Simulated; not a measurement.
**Changed inputs in constrained RPA: NaFeO2 (R-3m)**

What does U in NaFeO2 (R-3m) depend on besides the window?

Program: an electronic-structure code. Level of theory: constrained RPA on PBEsol, plane waves, PAW. Results are calculated unless marked as measured.

The database entry behind the starting cell differs from later determinations by our own check (an axis about 1.0 % short against later determinations), so it need not match the best structure at ambient conditions.

**1. The starting structure**

The structure is trigonal, space group R-3m (No. 166). Conventional cell: a = 3.019 Å, b = 3.019 Å, c = 15.934 Å, α = 90.00°, β = 90.00°, γ = 120.00°. Nearest to Na lie 6 O at 2.49 Å. Fe has 6 O at 1.95 Å nearest. O has 3 Fe at 1.95 Å and 3 Na at 2.49 Å nearest. Farther neighbours and most contacts between anions are not listed.

The cell and positions come from the Crystallography Open Database and are kept as given unless a step says otherwise. The program's search for lower electronic states was switched off, so nothing shows that the state found is the lowest. The default PAW set here is soft_2. Its files were made with PBE.

**2. Base: Fe t2g, bands v3 to v1, 6×6×6 mesh, medium accuracy**

Constrained RPA screens the interaction with every transition except those inside the target bands, which a later many-body model would treat itself.

File input.yaml:

```yaml
crystal:
  lattice:
    - [-2.35498977, -2.35498977, -4.4895597]
    - [-2.35498977, -4.4895597, -2.35498977]
    - [-4.4895597, -2.35498977, -2.35498977]
  atoms:
    - { symbol: Na, position: [0.0, 0.0, 0.0] }
    - { symbol: Fe, position: [0.5, 0.5, 0.5] }
    - { symbol: O, position: [0.778, 0.778, 0.778] }
    - { symbol: O, position: [0.222, 0.222, 0.222] }
kpoints:
  mp_grid: { grid: [8, 8, 8] }
hamiltonian:
  xc: pbesol
scf:
  occupations: { method: gaussian, width: 0.08 }
  n_extra_bands: 19
  max_iter: 150
  lower_state_search: "off"
output:
  crpa:
    kmesh: [6, 6, 6]
    target_bands: [v3, v1]
    projections: [{ species: Fe, l: d, shell: 3, orbitals: [dxz, dyz, dxy] }]
  local_orbitals:
    kmesh: [6, 6, 6]
    orbitals: [{ species: Fe, l: d, shell: 3, orbitals: [dxz, dyz, dxy] }]
    window: { bands: [v3, v1] }
    seedname: lo
```

The run is started by

```bash
$ dft run input.yaml --threads 4 --pin off --max-ram 9216MiB --backend cpu --events-out ev --progress --plain --runs-dir out
```

Numbers of over 12 decimals in the logs are rounded to 6 here.

The program printed:

```text
scf.n_extra_bands = 19 over 19 filled bands (N_el = 37.0): the run solves 38 bands
Engine: dft, aarch64-unknown-linux-gnu
Pseudopotentials: kind: paw
Pseudopotential: Na, paw, valence charge 9, recommended cutoff 420 eV (normal), Na.paw
Pseudopotential: Fe, paw, valence charge 16, recommended cutoff 420 eV (normal), Fe.paw
Pseudopotential: O, paw, valence charge 6, recommended cutoff 420 eV (normal), O.paw
Functional definition: PBEsol
  exchange = pbesol_x
  correlation = pbesol_c
Crystal: 4 atoms, lattice volume = 41.917 Å³
Basis set: ecut = 420 eV, 803 PW (Γ)
Bands: 38, of which v1, the nominal top of the filled ones, is band 19 counted from 1 (18 counted from 0)
Symmetry: 12 space group operations
Space group: R-3m (ITA 166), of the structure as read, at distance tolerance 3.5e-5 Å
k-points: 65 of 512
Non-local potential: Na, projectors of the file, l = 0: 3, l = 1: 2, l = 2: 1
Non-local potential: Fe, projectors of the file, l = 0: 3, l = 1: 2, l = 2: 3, l = 3: 1
Non-local potential: O, projectors of the file, l = 0: 2, l = 1: 2, l = 2: 1
PAW form: soft (Blöchl's): semilocal exchange-correlation on the pseudo side does not see the compensation charge
PAW frozen core: Na, regenerated for the run's functional, and the local potential with it (the file was generated under x = pbe(κ = 0.804, μ = 0.219515), c = pbe(β = 0.066725))
PAW frozen core: Fe, regenerated for the run's functional, and the local potential with it (the file was generated under x = pbe(κ = 0.804, μ = 0.219515), c = pbe(β = 0.066725))
PAW frozen core: O, regenerated for the run's functional, and the local potential with it (the file was generated under x = pbe(κ = 0.804, μ = 0.219515), c = pbe(β = 0.066725))
PAW one-centre angular grid: Na, 110 points (default); XC on 64 Gauss nodes
PAW one-centre angular grid: Fe, 590 points (default); XC on 64 Gauss nodes
PAW one-centre angular grid: O, 110 points (default); XC on 64 Gauss nodes
Initial density: superposition of atomic densities (neutral atoms: chi_scale 0, normalization atom), corrected by the library's trained network
Initial wavefunctions: pseudopotential atomic-orbital guess
Functional: x = pbesol(κ = 0.804, μ = 0.123457), c = pbesol(β = 0.046)
SCF iter   1: F=—  HF=-7046.637034 eV  |F-HF|=—  |Δ(HF+E_count)|=         —  Δρ=1.96e-2  dr2=1.07e-1  ethr=1.77e-3  ⟨swp⟩=5.6  Hψ=10672  notcnv=0  defer=322
preconditioner: auto → LDOS  [metal: Δε(μ)=0.031 eV  Ē_g=25.951 eV  σ=0.080 eV  W_gap=0.21  n_scr=16 (ndim 8)  ℏωp=29.8 eV  f_vac=0.082  D(μ)=4.69/eV (n_scr^D=60)  β→1.0]
SCF iter   2: F=—  HF=-7046.627506 eV  |F-HF|=—  |Δ(HF+E_count)|=   9.53e-3  Δρ=1.67e-2  dr2=6.46e-2  ethr=2.88e-4  ⟨swp⟩=2.1  Hψ=4020  notcnv=0  defer=920
[...]
SCF 1 converged in 8 iterations: F = -7046.610073 eV  dr2 = 2.60e-8
[...]
NSCF: frozen V_eff on 35 k-points
NSCF: frozen V_eff on 32 k-points
[...]
cRPA screening: q 1/216
cRPA screening: q 2/216
cRPA screening: q 8/216 (q-point 3)
cRPA screening: q 14/216 (q-point 4)
cRPA screening: q 17/216 (q-point 8)
cRPA screening: q 23/216 (q-point 9)
cRPA screening: q 35/216 (q-point 10)
cRPA screening: q 47/216 (q-point 11)
cRPA screening: q 59/216 (q-point 12)
cRPA screening: q 65/216 (q-point 15)
[...]
cRPA screening: q 198/216 (q-point 89)
cRPA screening: q 204/216 (q-point 94)
cRPA screening: q 210/216 (q-point 95)
cRPA screening: q 216/216 (q-point 130)
SCF converged after 8 iterations
Free energy (F): -7046.610073 eV
Harris-Foulkes:  -7046.610073 eV  (|F-HF|=2.09e-9)
Internal energy: -7046.593571 eV  (E = F + TS)
E sigma→0 (E₀):  -7046.601822 eV
Entropy (-TS):   -0.016502 eV (-4.125 meV/atom)
Fermi energy:    10.098782 eV
--- Per-component energies (eV) ---
  E_band       = -501.796493
  E_kinetic    = 817.671944
  E_local      = -4788.896681  (includes V_loc(G=0)·N_el)
  E_nonlocal   = 431.744477
  E_hartree    = 1913.299984
  E_xc         = -300.565461
  E_vxc        = -387.294000  (∫ρ·V_xc dr)
  E_paw        = -1889.457196  (= ΣΔE_a)
  E_vpaw       = -401.619961  (= ΣTr[D̂ρ^β])
  E_aug_tail   = 0.005577  (compensation charges beyond the density's cutoff)
  E_ewald      = -3230.700686
  E_core_change = 0.304471  (= ΣΔE_core)
  E_smearing   = -0.016502  (= −TS)
  E_closure    = 0.000000  (closes the sum)
  Σ components = -7046.610073   (vs F -7046.610073, Δ=0.00e0)
--- Band table (eV; the first three rows and the last of 65) ---
  k-point 0: bands = [... 15 lower, 7.4933, 9.2239, 9.2239, 10.3290, 12.1273, 12.5600, 12.5600, 16.9726, ... 15 higher]
  k-point 1: bands = [... 15 lower, 7.4113, 9.4440, 9.5130, 10.3179, 12.0301, 12.4444, 12.7795, 17.4038, ... 15 higher]
  k-point 2: bands = [... 15 lower, 7.5689, 9.6317, 9.8206, 10.1792, 11.3700, 12.2870, 14.0489, 17.9150, ... 15 higher]
  k-point 64: bands = [... 15 lower, 7.4616, 9.2276, 9.2276, 10.3453, 12.5840, 12.5840, 13.5668, 15.9682, ... 15 higher]
--- cRPA (band scheme, projected local orbitals): target bands 17..19 (1-based), 3 Wannier function(s), 6×6×6 mesh, 38 bands' worth read of 43 solved, ecut_chi 136.0 eV, v(q+G=0) probe_charge, pair densities all_electron ---
  bands read: the sum over 38 bands ends inside a degenerate multiplet in 6 slots, whose members it reads at an even weight; the widest, k=0: bands 38 to 39 (counted from 1) at 1/2 each
  χ-basis size per q: N_G = 139..158
  window electrons = 5.0000, filled by tetrahedron_uncorrected; constrained ε̄⁻¹(q = 0, 0) head = 0.164468; min gauge Gram eig = 0.6313
  Kanamori averages over each shell's own Wannier functions (sites counted from 0, functions from 1):
    Site 1, 3D, 3 of 5 d orbitals (Wannier functions 1, 2, 3; wannier90's mr 2, 3, 5):
      screened: U = 3.1134 eV, U' = 2.0942 eV, J = 0.4857 eV
      screened, to within: U = 3.3e-3 eV, U' = 3.3e-3 eV, J = 6.4e-4 eV
      bare: V = 19.4281 eV, V' = 18.0129 eV, J = 0.6841 eV
  Hermiticity witness max|P − P†| over intra, direct and exchange elements: 1.78e-15 eV (screened), 7.04e-20 eV (bare)
  Reality witness max|Im| over intra, direct and exchange elements: 5.34e-20 eV (screened), 4.97e-19 eV (bare)
```

Run time: 10 min. Hardware: 4 threads of Arm Neoverse V1, shared host; peak memory 0.64 GiB.

This step gave:

```yaml
u: 3.113 eV
u_prime_inter_orbital: 2.094 eV
j: 0.4857 eV
bare_v: 19.43 eV
bare_j: 0.6841 eV
stated_bound_on_u: 0.003241 eV
u_over_bare_v: 0.1603
electrons_in_the_window: 5.000
head_of_the_constrained_inverse_dielectric_matrix: 0.1645
least_eigenvalue_of_the_projection_s_overlap: 0.6313
target_functions: 3
bands_in_the_sums: 38
r_m_s_miss_of_the_model_bands: 0.009225 eV
width_of_the_target_bands: 1.187 eV
weight_of_the_projected_orbitals_in_the_window: 0.8829
```

On the Fe t2g shell, screening brings the on-site interaction from 19.4 eV down to U = 3.11 eV.

**3. Changed: 4×4×4 mesh**

Edit input.yaml of step 2 so:

```diff
@@ -21,9 +21,4 @@
   crpa:
-    kmesh: [6, 6, 6]
+    kmesh: [4, 4, 4]
     target_bands: [v3, v1]
     projections: [{ species: Fe, l: d, shell: 3, orbitals: [dxz, dyz, dxy] }]
-  local_orbitals:
-    kmesh: [6, 6, 6]
-    orbitals: [{ species: Fe, l: d, shell: 3, orbitals: [dxz, dyz, dxy] }]
-    window: { bands: [v3, v1] }
-    seedname: lo
```

The program printed:

```text
[...]
Crystal: 4 atoms, lattice volume = 41.917 Å³
Basis set: ecut = 420 eV, 803 PW (Γ)
Bands: 38, of which v1, the nominal top of the filled ones, is band 19 counted from 1 (18 counted from 0)
[... 1 set-up line as in the run before ...]
[...]
k-points: 65 of 512
[...]
SCF iter   1: F=—  HF=-7046.637034 eV  |F-HF|=—  |Δ(HF+E_count)|=         —  Δρ=1.96e-2  dr2=1.07e-1  ethr=1.77e-3  ⟨swp⟩=5.6  Hψ=10672  notcnv=0  defer=322
[...]
SCF iter   8: F=-7046.610073 eV  HF=-7046.610073 eV  |F-HF|=2.09e-9  |Δ(HF+E_count)|=   7.13e-8  Δρ=9.98e-6  dr2=2.60e-8  ethr=2.70e-10  ⟨swp⟩=7.4  Hψ=12168  notcnv=0
SCF 1 converged in 8 iterations: F = -7046.610073 eV  dr2 = 2.60e-8
[...]
NSCF: frozen V_eff on 13 k-points
[...]
cRPA screening: q 1/64
cRPA screening: q 2/64
cRPA screening: q 8/64 (q-point 3)
cRPA screening: q 11/64 (q-point 6)
cRPA screening: q 17/64 (q-point 7)
cRPA screening: q 29/64 (q-point 8)
cRPA screening: q 35/64 (q-point 11)
cRPA screening: q 38/64 (q-point 22)
cRPA screening: q 40/64 (q-point 23)
cRPA screening: q 46/64 (q-point 24)
cRPA screening: q 52/64 (q-point 27)
cRPA screening: q 58/64 (q-point 28)
cRPA screening: q 64/64 (q-point 43)
SCF converged after 8 iterations
Free energy (F): -7046.610073 eV
[...]
Internal energy: -7046.593571 eV  (E = F + TS)
E sigma→0 (E₀):  -7046.601822 eV
Entropy (-TS):   -0.016502 eV (-4.125 meV/atom)
Fermi energy:    10.098782 eV
[...]
--- Band table (eV; the first three rows and the last of 65) ---
  k-point 0: bands = [... 15 lower, 7.4933, 9.2239, 9.2239, 10.3290, 12.1273, 12.5600, 12.5600, 16.9726, ... 15 higher]
  k-point 1: bands = [... 15 lower, 7.4113, 9.4440, 9.5130, 10.3179, 12.0301, 12.4444, 12.7795, 17.4038, ... 15 higher]
  k-point 2: bands = [... 15 lower, 7.5689, 9.6317, 9.8206, 10.1792, 11.3700, 12.2870, 14.0489, 17.9150, ... 15 higher]
  k-point 64: bands = [... 15 lower, 7.4616, 9.2276, 9.2276, 10.3453, 12.5840, 12.5840, 13.5668, 15.9682, ... 15 higher]
[...]
χ-basis size per q: N_G = 143..156
[...]
Site 1, 3D, 3 of 5 d orbitals (Wannier functions 1, 2, 3; wannier90's mr 2, 3, 5):
      screened: U = 3.1651 eV, U' = 2.1467 eV, J = 0.4857 eV
      screened, to within: U = 3.6e-3 eV, U' = 3.6e-3 eV, J = 6.4e-4 eV
      bare: V = 19.4831 eV, V' = 18.0658 eV, J = 0.6851 eV
[...]
```

It took 72 s on 4 threads; peak memory 0.52 GiB; 4.5 min of CPU time.

Numbers from this step:

- U: 3.165 eV
- U prime (inter-orbital): 2.147 eV
- J: 0.4857 eV
- bare V: 19.48 eV
- bare J: 0.6851 eV
- stated bound on U: 0.003560 eV
- U over bare V: 0.1625
- electrons in the window: 5.000
- head of the constrained inverse dielectric matrix: 0.1636
- least eigenvalue of the projection's overlap: 0.6313
- target functions: 3
- bands in the sums: 38
- width of the target bands: 1.187 eV
- weight of the projected orbitals in the window: 0.8829

On the Fe t2g shell, screening brings the on-site interaction from 19.5 eV down to U = 3.17 eV.

**4. Changed: sums over states on smooth products**

Edit input.yaml of step 3 so:

```diff
@@ -21,4 +21,8 @@
   crpa:
-    kmesh: [4, 4, 4]
+    kmesh: [6, 6, 6]
     target_bands: [v3, v1]
     projections: [{ species: Fe, l: d, shell: 3, orbitals: [dxz, dyz, dxy] }]
+    accuracy: sum_over_states
+    pair_densities: pseudo
+    n_empty_bands: 38
+    ecut_chi: 136
```

The program printed:

```text
[...]
Crystal: 4 atoms, lattice volume = 41.917 Å³
Basis set: ecut = 420 eV, 803 PW (Γ)
Bands: 38, of which v1, the nominal top of the filled ones, is band 19 counted from 1 (18 counted from 0)
[... 1 set-up line as in the run before ...]
[...]
k-points: 65 of 512
[...]
χ-basis size per q: N_G = 139..158
[...]
U and J over all bands: no bound (output.crpa.accuracy: sum_over_states); those below are of the sums over the bands read on the sphere of ecut_chi alone
[...]
Site 1, 3D, 3 of 5 d orbitals (Wannier functions 1, 2, 3; wannier90's mr 2, 3, 5):
      screened: U = 3.3805 eV, U' = 2.0966 eV, J = 0.6117 eV
      bare: V = 19.4281 eV, V' = 18.0129 eV, J = 0.6841 eV
[...]
[key lines of the parts left out:]
SCF converged after 8 iterations
Free energy (F): -7046.610073 eV
Fermi energy:    10.098782 eV
```

Elapsed: 79 s, on 4 threads; peak memory 0.55 GiB; 4.8 min of CPU time.

This variant gives U = 3.38 eV against 3.11 eV. It is a finite sum over empty states with no bound on its error and stays out of the table below.

**5. Changed: smooth pair densities**

Edit input.yaml of step 4 so:

```diff
@@ -24,5 +24,2 @@
     projections: [{ species: Fe, l: d, shell: 3, orbitals: [dxz, dyz, dxy] }]
-    accuracy: sum_over_states
     pair_densities: pseudo
-    n_empty_bands: 38
-    ecut_chi: 136
```

The program printed:

```text
[...]
Crystal: 4 atoms, lattice volume = 41.917 Å³
Basis set: ecut = 420 eV, 803 PW (Γ)
Bands: 38, of which v1, the nominal top of the filled ones, is band 19 counted from 1 (18 counted from 0)
[... 1 set-up line as in the run before ...]
[...]
k-points: 65 of 512
[...]
χ-basis size per q: N_G = 139..158
[...]
Site 1, 3D, 3 of 5 d orbitals (Wannier functions 1, 2, 3; wannier90's mr 2, 3, 5):
      screened: U = 3.1615 eV, U' = 2.0849 eV, J = 0.5114 eV
      screened, to within: U = 1.9e-3 eV, U' = 1.9e-3 eV, J = 1.8e-4 eV
      screened, sum over states alone: U = 3.4154 eV, U' = 2.1221 eV, J = 0.6138 eV
      bare: V = 19.4281 eV, V' = 18.0129 eV, J = 0.6841 eV
[...]
[key lines of the parts left out:]
SCF converged after 8 iterations
Free energy (F): -7046.610073 eV
Fermi energy:    10.098782 eV
```

Run time: 10 min. Hardware: 4 threads; peak memory 0.59 GiB; 38 min of CPU time.

This step gave:

- U: 3.162 eV
- U prime (inter-orbital): 2.085 eV
- J: 0.5114 eV
- bare V: 19.43 eV
- bare J: 0.6841 eV
- stated bound on U: 0.001898 eV
- U over bare V: 0.1627
- electrons in the window: 5.000
- head of the constrained inverse dielectric matrix: 0.1648
- least eigenvalue of the projection's overlap: 0.6313
- target functions: 3
- bands in the sums: 38
- width of the target bands: 1.187 eV
- weight of the projected orbitals in the window: 0.8829

On the Fe t2g shell, screening brings the on-site interaction from 19.4 eV down to U = 3.16 eV.

**6. Changed: one k-point**

Edit input.yaml of step 5 so:

```diff
@@ -21,5 +21,4 @@
   crpa:
-    kmesh: [6, 6, 6]
+    kmesh: [1, 1, 1]
     target_bands: [v3, v1]
     projections: [{ species: Fe, l: d, shell: 3, orbitals: [dxz, dyz, dxy] }]
-    pair_densities: pseudo
```

The program printed:

```text
[...]
Crystal: 4 atoms, lattice volume = 41.917 Å³
Basis set: ecut = 420 eV, 803 PW (Γ)
Bands: 38, of which v1, the nominal top of the filled ones, is band 19 counted from 1 (18 counted from 0)
[... 1 set-up line as in the run before ...]
[...]
k-points: 65 of 512
[...]
k-point 64: bands = [... 15 lower, 7.4616, 9.2276, 9.2276, 10.3453, 12.5840, 12.5840, 13.5668, 15.9682, ... 15 higher]
[...]
χ-basis size per q: N_G = 143..143
[...]
Site 1, 3D, 3 of 5 d orbitals (Wannier functions 1, 2, 3; wannier90's mr 2, 3, 5):
      screened: U = 5.1074 eV, U' = 3.8420 eV, J = 0.5987 eV
      screened, to within: U = 8.0e-3 eV, U' = 8.0e-3 eV, J = 1.1e-3 eV
      bare: V = 22.8751 eV, V' = 21.3294 eV, J = 0.7872 eV
[...]
[key lines of the parts left out:]
SCF converged after 8 iterations
Free energy (F): -7046.610073 eV
Fermi energy:    10.098782 eV
```

Elapsed: 2.8 s, on 4 threads; peak memory 0.44 GiB; 9.1 s of CPU time.

The run ended normally, though the input holds a fault or crude settings.

The fault put into this input: one k-point. It printed U = 5.11 eV, which is no property of the model meant.

**7. Side by side**

Times are wall times on 4 threads of Arm Neoverse V1, shared host, good to a factor of about two.

| run | bare V (eV) | U (eV) | J (eV) | bound on U (eV) | width (eV) | time |
| --- | --- | --- | --- | --- | --- | --- |
| target window | 19.43 | 3.113 | 0.486 | 0.0032 | 1.19 | 10 min |
| 4×4×4 mesh | 19.48 | 3.165 | 0.486 | 0.0036 | 1.19 | 72 s |
| smooth pair densities | 19.43 | 3.162 | 0.511 | 0.0019 | 1.19 | 10 min |

**8. Summary of results**

| Quantity | Value |
| --- | --- |
| target window | U 3.11 eV, J 0.49 eV |
| 4×4×4 mesh | U 3.17 eV, J 0.49 eV |
| smooth pair densities | U 3.16 eV, J 0.51 eV |

In words: 4×4×4 mesh moves U by +0.05 eV at 0.12 times the time. Smooth pair densities moves U by +0.05 eV. The printed bound covers the solver alone, not the mesh, and no denser mesh than the base was run. The parent state is non-magnetic and the interaction static (zero frequency); U depends on the window and the orbitals, so it belongs to this model alone. A model of the t2g bands alone assumes low spin; where the ion is high-spin, as for many Cr, Mn, Fe and Co compounds, the eg bands are needed too.

[Paths, hosts, dates, memory and timing lines, banners, echoed tables and standing remarks are left out of the program output.]

[Logs are printed without paths, hosts, clocks, repeated set-up lines and the standing remarks that a program may print on its own settings, such as how far it seeks lower states.]

[Runs of the session that timed out or met a known fault of the program may be left out.]

[Hosts, paths, dates, database ids (printed as entryN), source tags and the programs' standing remarks are cut or masked in the printed files.]
